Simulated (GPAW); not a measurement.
# Bands by layer and vacuum level of monolayer T-CdI2, part 4 of 4

Aim: the bands that angle-resolved photoemission would see on monolayer T-CdI2, and the vacuum level. Spin–orbit coupling is left out of the bands unless a step names it.

GPAW 26.7.0; DFT, PBEsol, PAW datasets of GPAW, plane waves, scalar-relativistic.

So far, gap on the k-mesh (eV): step 3 (relaxation) 2.56; step 4 (bands by layer) 2.56.

## 5. Maps in the surface zone

Analysers record intensity over the zone at fixed energy, so the same weights are taken on a square grid of wave vectors.

The input, run.py:

```python
import json
import numpy as np
from ase import Atoms
from ase.parallel import paropen
from gpaw import GPAW, PW, FermiDirac, Mixer, MixerDif, setup_paths

setup_paths.insert(0, '.')
atoms = Atoms(['I', 'Cd', 'I'],
              cell=[[4.332252, 0.0, 0.0], [-2.166126, 3.75184, 0.0], [0.0, 0.0, 18.455957]],
              scaled_positions=[[-0.0, 0.0, 0.589642], [0.333333, 0.666667, 0.500002], [0.666667, 0.333333, 0.41036]],
              pbc=(True, True, True))
params = dict(mode=PW(420),
              xc='PBEsol',
              kpts={'size': (6, 6, 1), 'gamma': True},
              occupations=FermiDirac(0.02),
              nbands=-8,
              maxiter=200,
              txt='gs.txt',
              mixer=Mixer(0.05, 8, 80))
atoms.calc = calc = GPAW(**params)
atoms.get_potential_energy()
ef = calc.get_fermi_level()
nk, ns = len(calc.get_ibz_k_points()), calc.get_number_of_spins()
out = dict(free=atoms.get_potential_energy(force_consistent=True), ef=ef, nel=calc.get_number_of_electrons(), cell=atoms.cell[:], frac=atoms.get_scaled_positions(wrap=False),
           eig=[[calc.get_eigenvalues(k, s) for k in range(nk)] for s in range(ns)], forces=atoms.get_forces(apply_constraint=False))
out['v'] = calc.get_electrostatic_potential().mean(axis=(0, 1))
kpts = [[0.2843, -0.261964, 0.0], [0.35587, -0.29775, 0.0], [0.42744, -0.333534, 0.0], [0.49901, -0.36932, 0.0], ..., [0.0, 0.0, 0.0]]  # list cut here
bands = calc.fixed_density(kpts=kpts, symmetry='off', txt='bands.txt', convergence={'bands': -2})
out['band_e'] = [[bands.get_eigenvalues(k, s) for k in range(len(kpts))] for s in range(ns)]
bands.write('bands.gpw', mode='all')
with paropen('out.json', 'w') as f:
    json.dump(out, f, default=lambda a: a.tolist())
```

Run with:

```
$ gpaw-setup -f PBEsol I > setup.log
$ gpaw-setup -f PBEsol Cd > setup.log
$ OMP_NUM_THREADS=1 mpirun -n 4 gpaw python run.py > run.log
```

Numbers of over 12 decimals in the logs are rounded to 6 here.

Output:

```text
__  _  _
 | _ |_)|_||  |
 |__||  | ||/\| - 26.7.0

units:  Angstrom and eV
cores:  4
OpenMP: True

Versions:

Paths:

Git-hashes:

OMP_NUM_THREADS: 1

Environment variables:
  GPAW_CPUPY:          False
  GPAW_DEBUG:          False
  GPAW_MPI_BACKEND:    cgpaw
  GPAW_MPI_OPTIONS:    None
  GPAW_NO_C_EXTENSION: False
  GPAW_NO_GPU_MPI:     False
  GPAW_TRACE:          False
  GPAW_USE_GPUS:       False

Input parameters:
  mode=PW(ecut=420.0),
  kpts=MonkhorstPack(size=(6, 6, 1), gamma=True),
  maxiter=200,
  mixer=Pulay(name='pulay', nmaxold=8, beta=0.05, weight=80, sigma=0.015, g_ss=None),
  nbands=-8,
  occupations=Occupations(name='fermi-dirac', width=0.02, fixmagmom=False),
  xc=XC(name='PBEsol')

Diagonalizing LCAO Hamiltonian
Converting LCAO to pw mode

       I
         Cd

             I

Atoms  # Å, Bohr magnetons
|   | symbol |         x |        y |         z |    initial magnetic moments |
|---|--------|-----------|----------|-----------|-----------------------------|
| 0 |      I |  0.000000 | 0.000000 | 10.882407 | ( 0.0000,  0.0000,  0.0000) |
| 1 |     Cd | -0.000002 | 2.501228 |  9.228015 | ( 0.0000,  0.0000,  0.0000) |
| 2 |      I |  2.166128 | 1.250612 |  7.573587 | ( 0.0000,  0.0000,  0.0000) |

Unit cell  # Å
| periodic |         x |        y |         z |   lengths |     angles |
|----------|-----------|----------|-----------|-----------|------------|
|      yes |  4.332252 | 0.000000 |  0.000000 |  4.332252 |  90.000000 |
|      yes | -2.166126 | 3.751840 |  0.000000 |  4.332252 |  90.000000 |
|      yes |  0.000000 | 0.000000 | 18.455957 | 18.455957 | 120.000002 |

Number of symmetries: 1
Symmetry operations  # r_c * U_cc + t_c -> r_c
|   | kind |            matrix            |
|---|------|------------------------------|
| 0 |  E   |  1, 0, 0,  0, 1, 0,  0, 0, 1 |

BZ-sampling:
  Number of BZ points: 36
  Number of IBZ points: 20

  Monkhorst-Pack size: [6, 6, 1]
  Monkhorst-Pack shift: [0.083333, 0.083333, 0.0]

K-points  # in reciprocal-cell coordinates
|     |                                coordinates |     weight |
|-----|--------------------------------------------|------------|
|   0 | (  0.00000000,   0.00000000,   0.00000000) | 0.02777778 |
|   1 | (  0.00000000,   0.16666667,   0.00000000) | 0.05555556 |
|   2 | (  0.00000000,   0.33333333,   0.00000000) | 0.05555556 |
|   3 | (  0.00000000,   0.50000000,   0.00000000) | 0.02777778 |
|   4 | (  0.16666667,  -0.33333333,   0.00000000) | 0.05555556 |
|   5 | (  0.16666667,  -0.16666667,   0.00000000) | 0.05555556 |
|   6 | (  0.16666667,   0.00000000,   0.00000000) | 0.05555556 |
|   7 | (  0.16666667,   0.16666667,   0.00000000) | 0.05555556 |
|   8 | (  0.16666667,   0.33333333,   0.00000000) | 0.05555556 |
|   9 | (  0.16666667,   0.50000000,   0.00000000) | 0.05555556 |
| ... |                                            |            |
|  19 | (  0.50000000,   0.50000000,   0.00000000) | 0.02777778 |

Plane wave coefficients: 5899
Cutoff: 420.0 eV

Spin-components: 1 (collinear spins)
Bands:           21
Projectors:      16
Spin-degeneracy: 2
Datatype:        complex128

  Storage: CPU
  Wave functions: 39_641_280 bytes (9_910_320 per core)
  Projectors: 43_416_640 bytes (10_854_160 per core)

Parallelization:
  kpt:    4
  domain: 1
  band:   1

Density:
  Valence electrons: 26.0
  Components: 1
  Grid points: [21 21 90]
  Charge: 0.0  # |e|

Potential:
  Grid points: [21 21 90]

species:
  I:
    name:    Iodine
    Z:       53.0
    valence: 7
    core:    46
    charge:  0.0  # [|e|]
    compensation charges:
      type: gauss
      rc: 0.37  # [Å]
      lmax: 2
    cutoffs:
      filter: 2.06  # [Å]
      core: 2.90  # [Å]
    projectors
    | kind |    occ | energy [eV] | rcut [Å] |
    |------|--------|-------------|----------|
    |   5s |  2.000 |     -17.423 |    1.164 |
    |   5p |  5.000 |      -7.100 |    1.164 |
    |    s |        |       9.788 |    1.164 |
    |    p |        |      20.112 |    1.164 |
    |    d |        |       0.000 |    1.164 |

    Using partial waves for I as LCAO basis

  Cd:
    name:    Cadmium
    Z:       48.0
    valence: 12
    core:    36
    charge:  0.0  # [|e|]
    compensation charges:
      type: gauss
      rc: 0.38  # [Å]
      lmax: 2
    cutoffs:
      filter: 2.12  # [Å]
      core: 2.62  # [Å]
    projectors
    | kind |    occ | energy [eV] | rcut [Å] |
    |------|--------|-------------|----------|
    |   5s |  2.000 |      -5.696 |    1.191 |
    |   5p |  0.000 |      -1.145 |    1.228 |
    |   4d | 10.000 |     -11.735 |    1.164 |
    |    s |        |      21.516 |    1.191 |
    |    p |        |      26.066 |    1.228 |
    |    d |        |      15.476 |    1.164 |

    Using partial waves for Cd as LCAO basis

Reference energy: -539022.310916  # eV

eigensolver:
  PPCG
  Converge bands: occupied
  niter=2

density mixing:
  Pulay-Mixer
  Linear mixing parameters: 0.05
  Old densities: 8
  Fourier metric: weight=80, sigma=0.015

occupation numbers:
  Fermi-Dirac:
    width: 0.0200  # eV

poisson solver:
  ecut: 3360.0  # eV

xc functional:
  name: PBEsol with 2 nearest neighbor stencil

Initialization done in: 0.764 s

convergence criteria:
- Maximum [total energy] change in last 3 cyles: 0.0005 eV / valence electron
- Maximum integral of absolute [dens]ity change: 0.0001 electrons / valence electron
- Maximum integral of absolute [eigenst]ate change: 4e-08 eV^2 / valence electron
maximum number of iterations: 200

SCF iterations
|iter     |     time |      energy | eigst |  dens |
|---------|----------|-------------|-------|-------|
|iter:   1|       0s |   -6.743041 | -0.89 |       |
|iter:   2|       1s |   -6.666349 | -2.60 | -1.34 |
|iter:   3|       2s |   -6.437278 | -1.80 | -1.38 |
|iter:   4|       3s |   -6.420866 | -3.47 | -1.57 |
|iter:   5|       4s |   -6.411441 | -3.43 | -1.70 |
|iter:   6|       5s |   -6.409076c| -4.17 | -2.10 |
|iter:   7|       6s |   -6.408950c| -5.00 | -2.72 |
|iter:   8|       7s |   -6.408877c| -5.27 | -2.84 |
|iter:   9|       8s |   -6.408871c| -6.21 | -3.30 |
|iter:  10|       8s |   -6.408868c| -6.64 | -3.52 |
|iter:  11|       9s |   -6.408868c| -7.56c| -4.15c|

Converged in 11 steps
SCF loop duration: 9.969 s (0.906 s/step)
Energy contributions relative to reference atoms: (reference = -539022.310916)

Energy contributions:
  Kinetic:          18.210217
  Coulomb:         -16.626403
  Zero:              0.113611
  External:          0.000000
  Xc:               -8.106293
  Entropy:           0.000000
  Spinorbit:         0.000000
  ----------------------------
  Free energy:      -6.408868
  Extrapolated:     -6.408868

dipole moment: (-10.285421, -18.618062, 0.000140)  # |e|*Ang

Fermi level: -1.415
Eigenvalues  # (at kpt = [0.000, 0.000, 0.000])
| band index |      eig [eV] | occ [0-2] |
|------------|---------------|-----------|
|          0 |       -15.055 |     2.000 |
|        ... |               |           |
|          5 |       -10.360 |     2.000 |
|          6 |       -10.360 |     2.000 |
|          7 |        -6.292 |     2.000 |
|          8 |        -3.822 |     2.000 |
|          9 |        -3.547 |     2.000 |
|         10 |        -3.547 |     2.000 |
|         11 |        -3.256 |     2.000 |
|         12 |        -3.256 |     2.000 |
|         13 |        -0.411 |     0.000 |
|         14 |         1.140 |     0.000 |
|         15 |         2.868 |     0.000 |
|         16 |         2.916 |     0.000 |
|         17 |         2.916 |     0.000 |
|         18 |         2.972 |     0.000 |
|         19 |         3.938 |     0.000 |
|         20 |         5.079 |     0.000 |

Gap: 2.559 eV
Transition (v -> c):
  (s=0, k=5, n=12, [0.17, -0.17, 0.00]) -> (s=0, k=19, n=13, [0.50, 0.50, 0.00])
Direct/indirect transitions are different
Direct gap: 2.688 eV
Transition at: (s=0, k=19, n=12, [0.50, 0.50, 0.00])

Forces  # eV/Ang
|        x |        y |        z |
|----------|----------|----------|
|  0.00000 |  0.00000 | -0.00755 |  # I    0
|  0.00001 | -0.00000 | -0.00016 |  # Cd   1
| -0.00000 |  0.00000 |  0.00741 |  # I    2

Force computation time: 0.079  # s
```

The job ended after 82 s (4 MPI ranks of Arm Neoverse V2, shared host; 5.4 min of CPU time).

A(k, E = -0.30 eV), top over kx and ky. Zero: valence-band maximum; centre [0, 0, 0]; axes [1, 0, 0], [0, 1, 0].

Ten even steps from '_' (0.59 eV⁻¹) to '@' (1.76 eV⁻¹):
```
..::----::..____..::..::..____..::----::..
--::..__........::--::--::........__..::--
++..____......::----::----::......____..++
::::..__........::--::--::........__..::::
..::------..____..::..::..____..------::..
::..::--==::____..::..::..____::==--::..::
::--::::::--::::--::__::--::::--::::::--::
__::==--::....::**--__--**::....::--==::__
__..::----::..__--++++++--__..::----::..__
......__..::::..--**##**--..::::..__......
......____..++**++##@@##++**++..____......
......__..::::..--**##**--..::::..__......
__..::----::..__--++++++--__..::----::..__
__::==--::....::**--__--**::....::--==::__
::--::::::--::::--::__::--::::--::::::--::
::..::--==::____..::..::..____::==--::..::
..::------..____..::..::..____..------::..
::::..__........::--::--::........__..::::
++..____......::----::----::......____..++
--::..__........::--::--::........__..::--
..::----::..____..::..::..____..::----::..
```
Columns: kx (Å⁻¹) from -1.04 to 1.04; rows upwards: ky (Å⁻¹) from -1.04 to 1.04.

Levels are drawn here with a half width of 0.2 eV, so heights of A(k,E) don't compare between steps with other widths.

In the map at -0.30 eV the intensity peaks 0.00 Å⁻¹ from the map's centre (the map runs past the first zone), and 100 % of the points pass 30 % of that peak; the grid step of 0.10 Å⁻¹ is coarse against sharp contours.

## 6. Other settings

This step: DFT, PBEsol, PAW datasets of GPAW, plane waves, scalar-relativistic; changed: PW cutoff = 700, kpts = [3, 3, 1] (GPAW 26.7.0).

Other settings are tried.

Changes to run.py since step 5:

```diff
@@ -11,5 +11,5 @@
               pbc=(True, True, True))
-params = dict(mode=PW(420),
+params = dict(mode=PW(700),
               xc='PBEsol',
-              kpts={'size': (6, 6, 1), 'gamma': True},
+              kpts={'size': (3, 3, 1), 'gamma': True},
               occupations=FermiDirac(0.02),
@@ -26,6 +26,5 @@
 out['v'] = calc.get_electrostatic_potential().mean(axis=(0, 1))
-kpts = [[0.2843, -0.261964, 0.0], [0.35587, -0.29775, 0.0], [0.42744, -0.333534, 0.0], [0.49901, -0.36932, 0.0], ..., [0.0, 0.0, 0.0]]  # list cut here
-bands = calc.fixed_density(kpts=kpts, symmetry='off', txt='bands.txt', convergence={'bands': -2})
-out['band_e'] = [[bands.get_eigenvalues(k, s) for k in range(len(kpts))] for s in range(ns)]
-bands.write('bands.gpw', mode='all')
+dos = calc.dos(shift_fermi_level=False)
+e = ef + np.arange(-30, 12, 0.05)
+out['e'], out['dos'] = e - ef, dos.raw_dos(e, width=0.12)
 with paropen('out.json', 'w') as f:
```

Output:

```text
__  _  _
 | _ |_)|_||  |
 |__||  | ||/\| - 26.7.0

units:  Angstrom and eV
cores:  4
OpenMP: True

Versions:

Paths:

Git-hashes:

OMP_NUM_THREADS: 1

Environment variables:
  GPAW_CPUPY:          False
  GPAW_DEBUG:          False
  GPAW_MPI_BACKEND:    cgpaw
  GPAW_MPI_OPTIONS:    None
  GPAW_NO_C_EXTENSION: False
  GPAW_NO_GPU_MPI:     False
  GPAW_TRACE:          False
  GPAW_USE_GPUS:       False

Input parameters:
  mode=PW(ecut=700.0),
  kpts=MonkhorstPack(size=(3, 3, 1), gamma=True),
  maxiter=200,
  mixer=Pulay(name='pulay', nmaxold=8, beta=0.05, weight=80, sigma=0.015, g_ss=None),
  nbands=-8,
  occupations=Occupations(name='fermi-dirac', width=0.02, fixmagmom=False),
  xc=XC(name='PBEsol')

Diagonalizing LCAO Hamiltonian
Converting LCAO to pw mode

       I
         Cd

             I

Atoms  # Å, Bohr magnetons
|   | symbol |         x |        y |         z |    initial magnetic moments |
|---|--------|-----------|----------|-----------|-----------------------------|
| 0 |      I |  0.000000 | 0.000000 | 10.882407 | ( 0.0000,  0.0000,  0.0000) |
| 1 |     Cd | -0.000002 | 2.501228 |  9.228015 | ( 0.0000,  0.0000,  0.0000) |
| 2 |      I |  2.166128 | 1.250612 |  7.573587 | ( 0.0000,  0.0000,  0.0000) |

Unit cell  # Å
| periodic |         x |        y |         z |   lengths |     angles |
|----------|-----------|----------|-----------|-----------|------------|
|      yes |  4.332252 | 0.000000 |  0.000000 |  4.332252 |  90.000000 |
|      yes | -2.166126 | 3.751840 |  0.000000 |  4.332252 |  90.000000 |
|      yes |  0.000000 | 0.000000 | 18.455957 | 18.455957 | 120.000002 |

Number of symmetries: 1
Symmetry operations  # r_c * U_cc + t_c -> r_c
|   | kind |            matrix            |
|---|------|------------------------------|
| 0 |  E   |  1, 0, 0,  0, 1, 0,  0, 0, 1 |

BZ-sampling:
  Number of BZ points: 9
  Number of IBZ points: 5

  Monkhorst-Pack size: [3, 3, 1]
  Monkhorst-Pack shift: [0, 0, 0]

K-points  # in reciprocal-cell coordinates
|   |                                coordinates |     weight |
|---|--------------------------------------------|------------|
| 0 | (  0.00000000,   0.00000000,   0.00000000) | 0.11111111 |
| 1 | (  0.00000000,   0.33333333,   0.00000000) | 0.22222222 |
| 2 | (  0.33333333,  -0.33333333,   0.00000000) | 0.22222222 |
| 3 | (  0.33333333,   0.00000000,   0.00000000) | 0.22222222 |
| 4 | (  0.33333333,   0.33333333,   0.00000000) | 0.22222222 |

Plane wave coefficients: 12631
Cutoff: 700.0 eV

Spin-components: 1 (collinear spins)
Bands:           21
Projectors:      16
Spin-degeneracy: 2
Datatype:        complex128

  Storage: CPU
  Wave functions: 21_220_080 bytes (5_305_020 per core)
  Projectors: 23_241_040 bytes (5_810_260 per core)

Parallelization:
  kpt:    2
  domain: 2
  band:   1

Density:
  Valence electrons: 26.0
  Components: 1
  Grid points: [ 27  27 120]
  Charge: 0.0  # |e|

Potential:
  Grid points: [ 27  27 120]

species:
  I:
    name:    Iodine
    Z:       53.0
    valence: 7
    core:    46
    charge:  0.0  # [|e|]
    compensation charges:
      type: gauss
      rc: 0.37  # [Å]
      lmax: 2
    cutoffs:
      filter: 2.06  # [Å]
      core: 2.90  # [Å]
    projectors
    | kind |    occ | energy [eV] | rcut [Å] |
    |------|--------|-------------|----------|
    |   5s |  2.000 |     -17.423 |    1.164 |
    |   5p |  5.000 |      -7.100 |    1.164 |
    |    s |        |       9.788 |    1.164 |
    |    p |        |      20.112 |    1.164 |
    |    d |        |       0.000 |    1.164 |

    Using partial waves for I as LCAO basis

  Cd:
    name:    Cadmium
    Z:       48.0
    valence: 12
    core:    36
    charge:  0.0  # [|e|]
    compensation charges:
      type: gauss
      rc: 0.38  # [Å]
      lmax: 2
    cutoffs:
      filter: 2.12  # [Å]
      core: 2.62  # [Å]
    projectors
    | kind |    occ | energy [eV] | rcut [Å] |
    |------|--------|-------------|----------|
    |   5s |  2.000 |      -5.696 |    1.191 |
    |   5p |  0.000 |      -1.145 |    1.228 |
    |   4d | 10.000 |     -11.735 |    1.164 |
    |    s |        |      21.516 |    1.191 |
    |    p |        |      26.066 |    1.228 |
    |    d |        |      15.476 |    1.164 |

    Using partial waves for Cd as LCAO basis

Reference energy: -539022.310916  # eV

eigensolver:
  PPCG
  Converge bands: occupied
  niter=2

density mixing:
  Pulay-Mixer
  Linear mixing parameters: 0.05
  Old densities: 8
  Fourier metric: weight=80, sigma=0.015

occupation numbers:
  Fermi-Dirac:
    width: 0.0200  # eV

poisson solver:
  ecut: 5600.0  # eV

xc functional:
  name: PBEsol with 2 nearest neighbor stencil

Initialization done in: 0.878 s

convergence criteria:
- Maximum [total energy] change in last 3 cyles: 0.0005 eV / valence electron
- Maximum integral of absolute [dens]ity change: 0.0001 electrons / valence electron
- Maximum integral of absolute [eigenst]ate change: 4e-08 eV^2 / valence electron
maximum number of iterations: 200

SCF iterations
|iter     |     time |      energy | eigst |  dens |
|---------|----------|-------------|-------|-------|
|iter:   1|       0s |   -6.709583 | -0.73 |       |
|iter:   2|       1s |   -6.628746 | -2.50 | -1.32 |
|iter:   3|       2s |   -6.386778 | -1.75 | -1.36 |
|iter:   4|       3s |   -6.369551 | -3.02 | -1.56 |
|iter:   5|       3s |   -6.360317 | -3.41 | -1.69 |
|iter:   6|       4s |   -6.358495c| -4.08 | -2.07 |
|iter:   7|       5s |   -6.358019c| -4.58 | -2.62 |
|iter:   8|       5s |   -6.357884c| -5.33 | -2.81 |
|iter:   9|       6s |   -6.357872c| -6.16 | -3.26 |
|iter:  10|       7s |   -6.357868c| -6.42 | -3.50 |
|iter:  11|       8s |   -6.357868c| -7.56c| -4.16c|

Converged in 11 steps
SCF loop duration: 7.776 s (0.707 s/step)
Energy contributions relative to reference atoms: (reference = -539022.310916)

Energy contributions:
  Kinetic:          19.525919
  Coulomb:         -17.572853
  Zero:              0.027276
  External:          0.000000
  Xc:               -8.338209
  Entropy:          -0.000000
  Spinorbit:         0.000000
  ----------------------------
  Free energy:      -6.357868
  Extrapolated:     -6.357868

dipole moment: (-10.311537, -18.599601, 0.000142)  # |e|*Ang

Fermi level: -1.415
Eigenvalues  # (at kpt = [0.000, 0.000, 0.000])
| band index |      eig [eV] | occ [0-2] |
|------------|---------------|-----------|
|          0 |       -15.016 |     2.000 |
|        ... |               |           |
|          5 |       -10.373 |     2.000 |
|          6 |       -10.373 |     2.000 |
|          7 |        -6.270 |     2.000 |
|          8 |        -3.791 |     2.000 |
|          9 |        -3.512 |     2.000 |
|         10 |        -3.512 |     2.000 |
|         11 |        -3.222 |     2.000 |
|         12 |        -3.222 |     2.000 |
|         13 |        -0.392 |     0.000 |
|         14 |         1.159 |     0.000 |
|         15 |         2.866 |     0.000 |
|         16 |         2.928 |     0.000 |
|         17 |         2.928 |     0.000 |
|         18 |         2.974 |     0.000 |
|         19 |         3.934 |     0.000 |
|         20 |         5.082 |     0.000 |

Gap: 2.829 eV
Transition (v -> c):
  (s=0, k=0, n=12, [0.00, 0.00, 0.00]) -> (s=0, k=0, n=13, [0.00, 0.00, 0.00])
No difference between direct/indirect transitions

Forces  # eV/Ang
|        x |        y |        z |
|----------|----------|----------|
| -0.00002 | -0.00000 | -0.02394 |  # I    0
|  0.00001 | -0.00001 | -0.00017 |  # Cd   1
|  0.00001 |  0.00001 |  0.02379 |  # I    2

Force computation time: 0.068  # s
```

The job ended after 10 s (4 MPI ranks; 41 s of CPU time).

The run finished with changed settings (PW cutoff = 700 and kpts = [3, 3, 1]); it serves as a test.

The two runs compared:

| quantity | this run | sound run | difference |
| --- | --- | --- | --- |
| free energy (eV) | -6.3579 | -6.4089 | 0.0510 |
| Fermi energy (eV) | -1.4150 | -1.4151 | 1.3e-4 |
| gap on the k-mesh (eV) | 2.8293 | 2.5595 | 0.270 |
| ionisation potential, upper face (eV) | 6.4658 | 6.477 | -0.0112 |
| upper vacuum level less the lowest empty level (Kohn–Sham affinity) (eV) | 3.6365 | 3.9175 | -0.281 |
| ionisation potential, lower face (eV) | 6.4658 | 6.477 | -0.0112 |

The two runs differ clearly in the gap on the k-mesh: 2.83 eV against 2.56 eV.

## 7. Results

```
ionisation potential          : 6.48 eV
electron affinity (Kohn–Sham) : 3.92 eV
```

**Reading.** The valence top of monolayer T-CdI2 lies 6.48 eV below the vacuum and the lowest empty level 3.92 eV. The gap on the path is indirect, from a point between Γ and M to M. The structure comes from a computed Materials Project entry, not from a measurement. The in-plane lattice is the parent's, not this functional's own, and band edges are sensitive to such strain. Spin–orbit coupling is left out, which matters for the heavy atoms here. The affinity uses the Kohn–Sham gap, which is too small, so the true affinity is lower and the true ionisation potential usually higher.

[Logs are printed without paths, hosts, clocks, repeated set-up lines and the standing remarks that a program may print on its own settings, such as how far it seeks lower states.]

[Hosts, paths, dates, database ids (printed as entryN), source tags and the programs' standing remarks are cut or masked in the printed files.]

[Maps of the electrostatic potential energy from the unnamed code leave out the sawtooth potential of an applied field or a dipole correction, so their vacuum need not be flat; work functions include it.]
